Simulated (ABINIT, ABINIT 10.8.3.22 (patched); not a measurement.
## MgS (F-43m): one start, several treatments of the self-energy

How much does the gap of MgS (F-43m) depend on the approximation to the self-energy?

Main program and level: ABINIT 10.8.3.22 (patched build); LDA and many-body steps on it, plane waves.

## Step 1: Starting point

It takes space group F-43m (No. 216, cubic). The conventional cell has a = 5.666 Å, b = 5.666 Å, c = 5.666 Å, α = 90.00°, β = 90.00°, γ = 90.00°. Mg has 4 S at 2.45 Å nearest. Nearest to S lie 4 Mg at 2.45 Å. Farther neighbours and most contacts between anions are not listed.

The cell and positions are those that the Materials Project relaxed with its own functionals (PBE, PBE+U or r2SCAN), kept fixed. This is not the form that MgS usually takes at ambient conditions.

## Step 2: Empty states on the mesh, 4×4×4 mesh, 46 bands

This step: ABINIT 10.8.3.22 (patched build); DFT, LDA, plane waves, norm-conserving pseudopotentials.

The sums over transitions need many empty states on a uniform mesh; this step solves for them.

run.abi

```
acell 3*1.0 Angstrom
rprim 
  -0.000000000000 2.833120046800 2.833120046800
  2.833120046800 -0.000000000000 2.833120046800
  2.833120046800 2.833120046800 -0.000000000000
ntypat 2
znucl 12 16
natom 2
typat 1 2
xred 
  0.000000000000 0.000000000000 0.000000000000
  0.750000000000 0.750000000000 0.750000000000
pp_dirpath "pseudos"
pseudos "Mg.upf, S.upf"
ecut 38
ngkpt 4 4 4
nshiftk 1
shiftk 0 0 0
kptopt 1
chksymbreak 0
iscf -2
irdden 1
istwfk *1
nband 46
nbdbuf 4
tolwfr 1e-09
nstep 60
prtvol 0
indata_prefix "in"
outdata_prefix "out"
tmpdata_prefix "tmp"
```

The run is started by

```console
abinit run.abi > log
```

Numbers of over 12 decimals in the logs are rounded to 6 here.

Output:

```text
.Version 10.8.3.22 of ABINIT. v10.8.2 released Aug 2026.

 Symmetries : space group F-4 3 m (#216); Bravais cF (face-center cubic)
[... echo of the input left out ...]
== DATASET  1 ==================================================================
-   mpi_nproc: 1, omp_nthreads: -1 (-1 if OMP is not activated)

--- !DatasetInfo
iteration_state: {dtset: 1, }
dimensions: {natom: 2, nkpt: 8, mband: 46, nsppol: 1, nspinor: 1, nspden: 1, mpw: 3479, }
cutoff_energies: {ecut:  38.0, pawecutdg:  -1.0, }
[...]
0.97936    0.98531    0.98531    1.18207    1.18207    1.18207    1.35895    1.35895
   1.35895    1.40639    1.41816    1.41816    1.55787    1.55787    1.55787    1.60610
   1.60610    1.66536    1.66536    1.66536    1.67731    1.71250
 prteigrs : prtvol=0 or 1, do not print more k-points.

== END DATASET(S) ==============================================================
================================================================================

 -outvars: echo values of variables after computation  --------
            nband          46
             nkpt           8
          spgroup         216
 [... the other variables as echoed above ...]

 Calculation completed.
```

It took 19 s on 1 MPI rank of Arm Neoverse V2, shared host; peak memory 0.08 GiB.

Numbers from this step:

- gap: 3.165 eV
- k of the valence top: 0, 0, 0
- k of the conduction bottom: 0, 0, 0
- least direct gap: 3.165 eV
- k points computed: 8
- lowest point of the top converged band, above the valence top: 41.46 eV

On this mesh the gap is 3.165 eV.

The density comes from a self-consistent run that is not shown.

## Step 3: Screening, 4×4×4 mesh, 42 bands, screening to 122.5 eV

The RPA dielectric matrix is built and inverted for each q.

This step: RPA screening on LDA, plane waves, norm-conserving pseudopotentials.

Edit run.abi of step 2 so:

```diff
@@ -20,10 +20,11 @@
 chksymbreak 0
-iscf -2
-irdden 1
 istwfk *1
-nband 46
-nbdbuf 4
-tolwfr 1e-09
-nstep 60
-prtvol 0
+occopt 1
+irdwfk 1
+optdriver 3
+nband 42
+ecuteps 4.5
+inclvkb 2
+awtr 1
+symchi 1
 indata_prefix "in"
```

The run is started by

```console
abinit run.abi > log
```

Output:

```text
.Version 10.8.3.22 of ABINIT. v10.8.2 released Aug 2026.

 Symmetries : space group F-4 3 m (#216); Bravais cF (face-center cubic)
[... echo of the input left out ...]
== DATASET  1 ==================================================================
-   mpi_nproc: 1, omp_nthreads: -1 (-1 if OMP is not activated)

--- !DatasetInfo
iteration_state: {dtset: 1, }
dimensions: {natom: 2, nkpt: 8, mband: 42, nsppol: 1, nspinor: 1, nspden: 1, mpw: 3479, }
cutoff_energies: {ecut:  38.0, pawecutdg:  -1.0, }
electrons: {nelect:   1.60000000E+01, charge:   0.00000000E+00, occopt:   1.00000000E+00, tsmear:   1.00000000E-02, }

 SCREENING: Calculation of the susceptibility and dielectric matrices

 Based on a program developped by R.W. Godby, V. Olevano, G. Onida, and L. Reining.
 Incorporated in ABINIT by V. Olevano, G.-M. Rignanese, and M. Torrent.
.Using double precision arithmetic ; gwpc =  8

[... cell and pseudopotentials left out ...]
--------------------------------------------------------------------------------

 ==== K-mesh for the wavefunctions ====
 Number of points in the irreducible wedge :     8
[... list of points left out ...]
 Together with 24 symmetry operations and time-reversal symmetry
 yields    64 points in the full Brillouin Zone.

 ==== Q-mesh for the screening function ====
 Number of points in the irreducible wedge :     8
[... list of points left out ...]
 Together with 24 symmetry operations and time-reversal symmetry
 yields    64 points in the full Brillouin Zone.

 setmesh: FFT mesh size selected  =    27x   27x   27
          total number of points  =        19683

 vcoul_init : cutoff-mode = AUXILIARY_FUNCTION
 q-points for optical limit:   1
     1)      0.000010    0.000020    0.000030

- screening: taking advantage of time-reversal symmetry
- Maximum band index for partially occupied states nbvw = 8
- Remaining bands to be divided among processors   nbcw = 34
- Number of bands treated by each node ~34

 Number of electrons calculated from density =   16.0000; Expected =   16.0000
 average of density, n =  0.052131
 r_s =    1.6606
 omega_plasma =   22.0244 [eV]

 calculating chi0 at frequencies [eV] :
  1    0.000000E+00    0.000000E+00
  2    0.000000E+00    2.202444E+01

--------------------------------------------------------------------------------
  q-point number  1        q = ( 0.000000, 0.000000, 0.000000) [r.l.u.]
--------------------------------------------------------------------------------
[... chi0 elements left out ...]
 For q-point:  0.000010 0.000020 0.000030
  dielectric constant =   4.3681
  dielectric constant without local fields =   5.1463

  Average fulfillment of the sum rule on Im[epsilon] for q-point    1 :     40.27  [%]
[... wings left out ...]
  q-point number  2        q = ( 0.250000, 0.000000, 0.000000) [r.l.u.]
--------------------------------------------------------------------------------
[... chi0 elements left out ...]
  Average fulfillment of the sum rule on Im[epsilon] for q-point    2 :     51.38  [%]

 [... 6 further q-points ...]
```

Run time: 13 s. Hardware: 1 MPI rank; peak memory 0.19 GiB.

Numbers from this step:

* ε∞ with local fields, on this mesh, along the program's q direction: 4.368
* the same without local fields: 5.146
* plasma frequency: 22.02 eV
* plane waves in the screening matrix: 137

Local fields lower ε∞ by 15 %. On a Γ-centred mesh this coarse the value itself is usually too large, while a short band sum pulls it down.

## Step 4: G0W0, Godby-Needs plasmon pole

The self-energy is evaluated for the states that the input lists, and the levels follow from it, in one-shot runs by the linearised quasiparticle equation.

This step: G0W0 on LDA, plane waves, norm-conserving pseudopotentials.

Edit run.abi of step 3 so:

```diff
@@ -23,8 +23,15 @@
 irdwfk 1
-optdriver 3
+optdriver 4
 nband 42
+gwcalctyp 0
+ecutsigx 38
+symsigma 1
+nkptgw 1
+kptgw 
+  0.0000000000 0.0000000000 0.0000000000
+bdgw 
+  6 12
 ecuteps 4.5
-inclvkb 2
-awtr 1
-symchi 1
+irdscr 1
+ppmodel 1
 indata_prefix "in"
```

The run is started by

```console
abinit run.abi > log
```

Output:

```text
.Version 10.8.3.22 of ABINIT. v10.8.2 released Aug 2026.

 Symmetries : space group F-4 3 m (#216); Bravais cF (face-center cubic)
[... echo of the input left out ...]
== DATASET  1 ==================================================================
-   mpi_nproc: 1, omp_nthreads: -1 (-1 if OMP is not activated)

--- !DatasetInfo
iteration_state: {dtset: 1, }
dimensions: {natom: 2, nkpt: 8, mband: 42, nsppol: 1, nspinor: 1, nspden: 1, mpw: 3479, }
cutoff_energies: {ecut:  38.0, pawecutdg:  -1.0, }
electrons: {nelect:   1.60000000E+01, charge:   0.00000000E+00, occopt:   1.00000000E+00, tsmear:   1.00000000E-02, }

 SIGMA: Calculation of the GW corrections

 Based on a program developped by R.W. Godby, V. Olevano, G. Onida, and L. Reining.
 Incorporated in ABINIT by V. Olevano, G.-M. Rignanese, and M. Torrent.
.Using double precision arithmetic ; gwpc =  8

[... cell and pseudopotentials left out ...]
--------------------------------------------------------------------------------

 ==== K-mesh for the wavefunctions ====
 Number of points in the irreducible wedge :     8
[... list of points left out ...]
 Together with 24 symmetry operations and time-reversal symmetry
 yields    64 points in the full Brillouin Zone.

 ==== Q-mesh for screening function ====
 Number of points in the irreducible wedge :     8
[... list of points left out ...]
 Together with 24 symmetry operations and time-reversal symmetry
 yields    64 points in the full Brillouin Zone.

 vcoul_init : cutoff-mode = AUXILIARY_FUNCTION
 q-points for optical limit:   1
     1)      0.000010    0.000020    0.000030
 setmesh: FFT mesh size selected  =    45x   45x   45
          total number of points  =        91125

 Number of electrons calculated from density =   16.0000; Expected =   16.0000
 average of density, n =  0.052131
 r_s =    1.6606
 omega_plasma =   22.0244 [eV]

 === KS Band Gaps ===
  >>>> For spin  1
   Minimum direct gap =   3.1654 [eV], located at k-point      :   0.0000  0.0000  0.0000
   Fundamental gap    =   3.1654 [eV], Top of valence bands at :   0.0000  0.0000  0.0000
                                       Bottom of conduction at :   0.0000  0.0000  0.0000
 SIGMA fundamental parameters:
 PLASMON POLE MODEL  1
 number of plane-waves for SigmaX                 3479
 number of plane-waves for SigmaC and W            137
 number of plane-waves for wavefunctions          3479
 number of bands                                    42
 number of independent spin polarizations            1
 number of spinorial components                      1
 number of k-points in IBZ                           8
 number of q-points in IBZ                           8
 number of symmetry operations                      24
 number of k-points in BZ                           64
 number of q-points in BZ                           64
 number of frequencies for dSigma/dE                 9
 frequency step for dSigma/dE [eV]                0.25
 number of omega for Sigma on real axis              0
 max omega for Sigma on real axis  [eV]           0.00
 zcut for avoiding poles [eV]                     0.10

 EPSILON^-1 parameters (SCR file):
 dimension of the eps^-1 matrix on file            137
 dimension of the eps^-1 matrix used               137
 number of plane-waves for wavefunctions          3479
 number of bands                                    42
 number of q-points in IBZ                           8
 number of frequencies                               2
 number of real frequencies                          1
 number of imag frequencies                          1

 matrix elements of self-energy operator (all in [eV])

 Perturbative Calculation

--- !SelfEnergy_ee
iteration_state: {dtset: 1, }
kpoint     : [   0.000,    0.000,    0.000, ]
spin       : 1
KS_gap     :    3.165
QP_gap     :    4.932
Delta_QP_KS:    1.767
data: !SigmaeeData |
     Band     E0 <VxcDFT>   SigX SigC(E0)      Z dSigC/dE  Sig(E)    E-E0       E
        6   1.305 -12.870 -16.221   2.211   0.779  -0.283 -13.759  -0.889   0.416
        7   1.305 -12.870 -16.221   2.211   0.779  -0.283 -13.759  -0.889   0.416
        8   1.305 -12.870 -16.221   2.211   0.779  -0.283 -13.759  -0.889   0.416
        9   4.470  -9.360  -5.069  -3.216   0.817  -0.224  -8.481   0.878   5.348
       10   9.041 -10.175  -4.841  -3.623   0.809  -0.236  -8.791   1.383  10.425
       11   9.041 -10.175  -4.841  -3.623   0.809  -0.236  -8.791   1.383  10.425
       12   9.041 -10.175  -4.841  -3.623   0.809  -0.236  -8.791   1.383  10.425

== END DATASET(S) ==============================================================
================================================================================

 -outvars: echo values of variables after computation  --------
           etotal      0.0000000000E+00
            nband          42
             nkpt           8
          spgroup         216
 [... the other variables as echoed above ...]

 Calculation completed.
```

The job ended after 3.9 s (1 MPI rank; peak memory 0.22 GiB).

Numbers from this step:

```
G0W0 gap on the points computed              : 4.932 eV
starting gap on the mesh                     : 3.165 eV
k of the valence top                         : 0, 0, 0
k of the conduction bottom                   : 0, 0, 0
Z at the valence top                         : 0.779
Z at the conduction bottom                   : 0.817
least direct G0W0 gap on the computed points : 4.932 eV
```

The gap on the mesh goes from 3.17 eV to 4.93 eV, a correction of +1.77 eV.

## Step 5: G0W0, Hybertsen-Louie plasmon pole

Edit run.abi of step 4 so:

```diff
@@ -35,3 +35,3 @@
 irdscr 1
-ppmodel 1
+ppmodel 2
 indata_prefix "in"
```

The run is started by

```console
abinit run.abi > log
```

Output:

```text
.Version 10.8.3.22 of ABINIT. v10.8.2 released Aug 2026.

 Symmetries : space group F-4 3 m (#216); Bravais cF (face-center cubic)
[... echo of the input left out ...]
== DATASET  1 ==================================================================
-   mpi_nproc: 1, omp_nthreads: -1 (-1 if OMP is not activated)

--- !DatasetInfo
iteration_state: {dtset: 1, }
dimensions: {natom: 2, nkpt: 8, mband: 42, nsppol: 1, nspinor: 1, nspden: 1, mpw: 3479, }
cutoff_energies: {ecut:  38.0, pawecutdg:  -1.0, }
electrons: {nelect:   1.60000000E+01, charge:   0.00000000E+00, occopt:   1.00000000E+00, tsmear:   1.00000000E-02, }

 SIGMA: Calculation of the GW corrections

 Based on a program developped by R.W. Godby, V. Olevano, G. Onida, and L. Reining.
 Incorporated in ABINIT by V. Olevano, G.-M. Rignanese, and M. Torrent.
.Using double precision arithmetic ; gwpc =  8

[... cell and pseudopotentials left out ...]
--------------------------------------------------------------------------------

 ==== K-mesh for the wavefunctions ====
 Number of points in the irreducible wedge :     8
[... list of points left out ...]
 Together with 24 symmetry operations and time-reversal symmetry
 yields    64 points in the full Brillouin Zone.

 ==== Q-mesh for screening function ====
 Number of points in the irreducible wedge :     8
[... list of points left out ...]
 Together with 24 symmetry operations and time-reversal symmetry
 yields    64 points in the full Brillouin Zone.

 vcoul_init : cutoff-mode = AUXILIARY_FUNCTION
 q-points for optical limit:   1
     1)      0.000010    0.000020    0.000030
 setmesh: FFT mesh size selected  =    45x   45x   45
          total number of points  =        91125

 Number of electrons calculated from density =   16.0000; Expected =   16.0000
[...]
number of q-points in BZ                           64
 number of frequencies for dSigma/dE                 9
 frequency step for dSigma/dE [eV]                0.25
 number of omega for Sigma on real axis              0
 max omega for Sigma on real axis  [eV]           0.00
 zcut for avoiding poles [eV]                     0.10

 EPSILON^-1 parameters (SCR file):
 dimension of the eps^-1 matrix on file            137
 dimension of the eps^-1 matrix used               137
 number of plane-waves for wavefunctions          3479
 number of bands                                    42
 number of q-points in IBZ                           8
 number of frequencies                               2
 number of real frequencies                          1
 number of imag frequencies                          1

 matrix elements of self-energy operator (all in [eV])

 Perturbative Calculation

--- !SelfEnergy_ee
iteration_state: {dtset: 1, }
kpoint     : [   0.000,    0.000,    0.000, ]
spin       : 1
KS_gap     :    3.165
QP_gap     :    5.100
Delta_QP_KS:    1.935
data: !SigmaeeData |
     Band     E0 <VxcDFT>   SigX SigC(E0)      Z dSigC/dE  Sig(E)    E-E0       E
        6   1.305 -12.870 -16.221   1.899   0.851  -0.175 -14.106  -1.236   0.069
        7   1.305 -12.870 -16.221   1.899   0.851  -0.175 -14.106  -1.236   0.069
        8   1.305 -12.870 -16.221   1.899   0.851  -0.175 -14.106  -1.236   0.069
        9   4.470  -9.360  -5.069  -3.485   0.869  -0.151  -8.660   0.699   5.169
       10   9.041 -10.175  -4.841  -3.941   0.864  -0.158  -8.972   1.202  10.244
       11   9.041 -10.175  -4.841  -3.941   0.864  -0.158  -8.972   1.202  10.244
       12   9.041 -10.175  -4.841  -3.941   0.864  -0.158  -8.972   1.202  10.244

== END DATASET(S) ==============================================================
================================================================================

 -outvars: echo values of variables after computation  --------
           etotal      0.0000000000E+00
            nband          42
             nkpt           8
          spgroup         216
 [... the other variables as echoed above ...]

 Calculation completed.
```

It took 4.2 s on 1 MPI rank; peak memory 0.22 GiB.

Numbers from this step:

```
G0W0 gap on the points computed              : 5.1 eV
starting gap on the mesh                     : 3.165 eV
k of the valence top                         : 0, 0, 0
k of the conduction bottom                   : 0, 0, 0
Z at the valence top                         : 0.851
Z at the conduction bottom                   : 0.869
least direct G0W0 gap on the computed points : 5.1 eV
```

Against G0W0 in ABINIT (4×4×4 mesh, 42 bands, screening to 122.5 eV, Godby-Needs plasmon pole), the gap moves by +0.168 eV.

## Step 6: G0W0, von der Linden-Horsch plasmon pole

Edit run.abi of step 5 so:

```diff
@@ -35,3 +35,3 @@
 irdscr 1
-ppmodel 2
+ppmodel 3
 indata_prefix "in"
```

The run is started by

```console
abinit run.abi > log
```

Output:

```text
.Version 10.8.3.22 of ABINIT. v10.8.2 released Aug 2026.

 Symmetries : space group F-4 3 m (#216); Bravais cF (face-center cubic)
[... echo of the input left out ...]
== DATASET  1 ==================================================================
-   mpi_nproc: 1, omp_nthreads: -1 (-1 if OMP is not activated)

--- !DatasetInfo
iteration_state: {dtset: 1, }
dimensions: {natom: 2, nkpt: 8, mband: 42, nsppol: 1, nspinor: 1, nspden: 1, mpw: 3479, }
cutoff_energies: {ecut:  38.0, pawecutdg:  -1.0, }
[...]
10   9.041 -10.175  -4.841  -3.831   0.871  -0.148  -8.866   1.308  10.350
       11   9.041 -10.175  -4.841  -3.831   0.871  -0.148  -8.866   1.308  10.350
       12   9.041 -10.175  -4.841  -3.831   0.871  -0.148  -8.866   1.308  10.350

== END DATASET(S) ==============================================================
================================================================================

 -outvars: echo values of variables after computation  --------
           etotal      0.0000000000E+00
            nband          42
             nkpt           8
          spgroup         216
 [... the other variables as echoed above ...]

 Calculation completed.
```

Run time: 2.8 s. Hardware: 1 MPI rank; peak memory 0.22 GiB.

This step gave:

| Property | Result |
| --- | --- |
| G0W0 gap on the points computed | 5.013 eV |
| starting gap on the mesh | 3.165 eV |
| k of the valence top | 0, 0, 0 |
| k of the conduction bottom | 0, 0, 0 |
| least direct G0W0 gap on the computed points | 5.013 eV |

Against G0W0 in ABINIT (4×4×4 mesh, 42 bands, screening to 122.5 eV, Godby-Needs plasmon pole), the gap moves by +0.081 eV.

## Step 7: G0W0, Engel-Farid plasmon pole

Edit run.abi of step 6 so:

```diff
@@ -35,3 +35,3 @@
 irdscr 1
-ppmodel 3
+ppmodel 4
 indata_prefix "in"
```

The run is started by

```console
abinit run.abi > log
```

Output:

```text
.Version 10.8.3.22 of ABINIT. v10.8.2 released Aug 2026.

 Symmetries : space group F-4 3 m (#216); Bravais cF (face-center cubic)
[... echo of the input left out ...]
== DATASET  1 ==================================================================
-   mpi_nproc: 1, omp_nthreads: -1 (-1 if OMP is not activated)

--- !DatasetInfo
iteration_state: {dtset: 1, }
dimensions: {natom: 2, nkpt: 8, mband: 42, nsppol: 1, nspinor: 1, nspden: 1, mpw: 3479, }
cutoff_energies: {ecut:  38.0, pawecutdg:  -1.0, }
[...]
10   9.041 -10.175  -4.841  -3.694   0.828  -0.208  -8.818   1.357  10.398
       11   9.041 -10.175  -4.841  -3.694   0.828  -0.208  -8.818   1.357  10.398
       12   9.041 -10.175  -4.841  -3.694   0.828  -0.208  -8.818   1.357  10.398

== END DATASET(S) ==============================================================
================================================================================

 -outvars: echo values of variables after computation  --------
           etotal      0.0000000000E+00
            nband          42
             nkpt           8
          spgroup         216
 [... the other variables as echoed above ...]

 Calculation completed.
```

Wall time 2.9 s (1 MPI rank); peak memory 0.22 GiB.

Numbers from this step:

```
G0W0 gap on the points computed              : 4.981 eV
starting gap on the mesh                     : 3.165 eV
k of the valence top                         : 0, 0, 0
k of the conduction bottom                   : 0, 0, 0
least direct G0W0 gap on the computed points : 4.981 eV
```

Against G0W0 in ABINIT (4×4×4 mesh, 42 bands, screening to 122.5 eV, Godby-Needs plasmon pole), the gap moves by +0.049 eV.

(Continued in part 2 of 2.)

[Paths, hosts, dates, memory and timing lines, banners, echoed tables and standing remarks are left out of the program output.]

[Logs are printed without paths, hosts, clocks, repeated set-up lines and the standing remarks that a program may print on its own settings, such as how far it seeks lower states.]

[Runs of the session that timed out or met a known fault of the program may be left out.]

[Hosts, paths, dates, database ids (printed as entryN), source tags and the programs' standing remarks are cut or masked in the printed files.]

[G0W0 gaps are taken among the corrected bands and points alone; a level outside them can change the order at an edge.]

[Where the unnamed code stands beside ABINIT at settings called matched, ABINIT's density can come from a denser mesh and the files from another edition; pairs whose starting gaps differed by over 0.03 eV were left out, so agreement reads better than it is.]
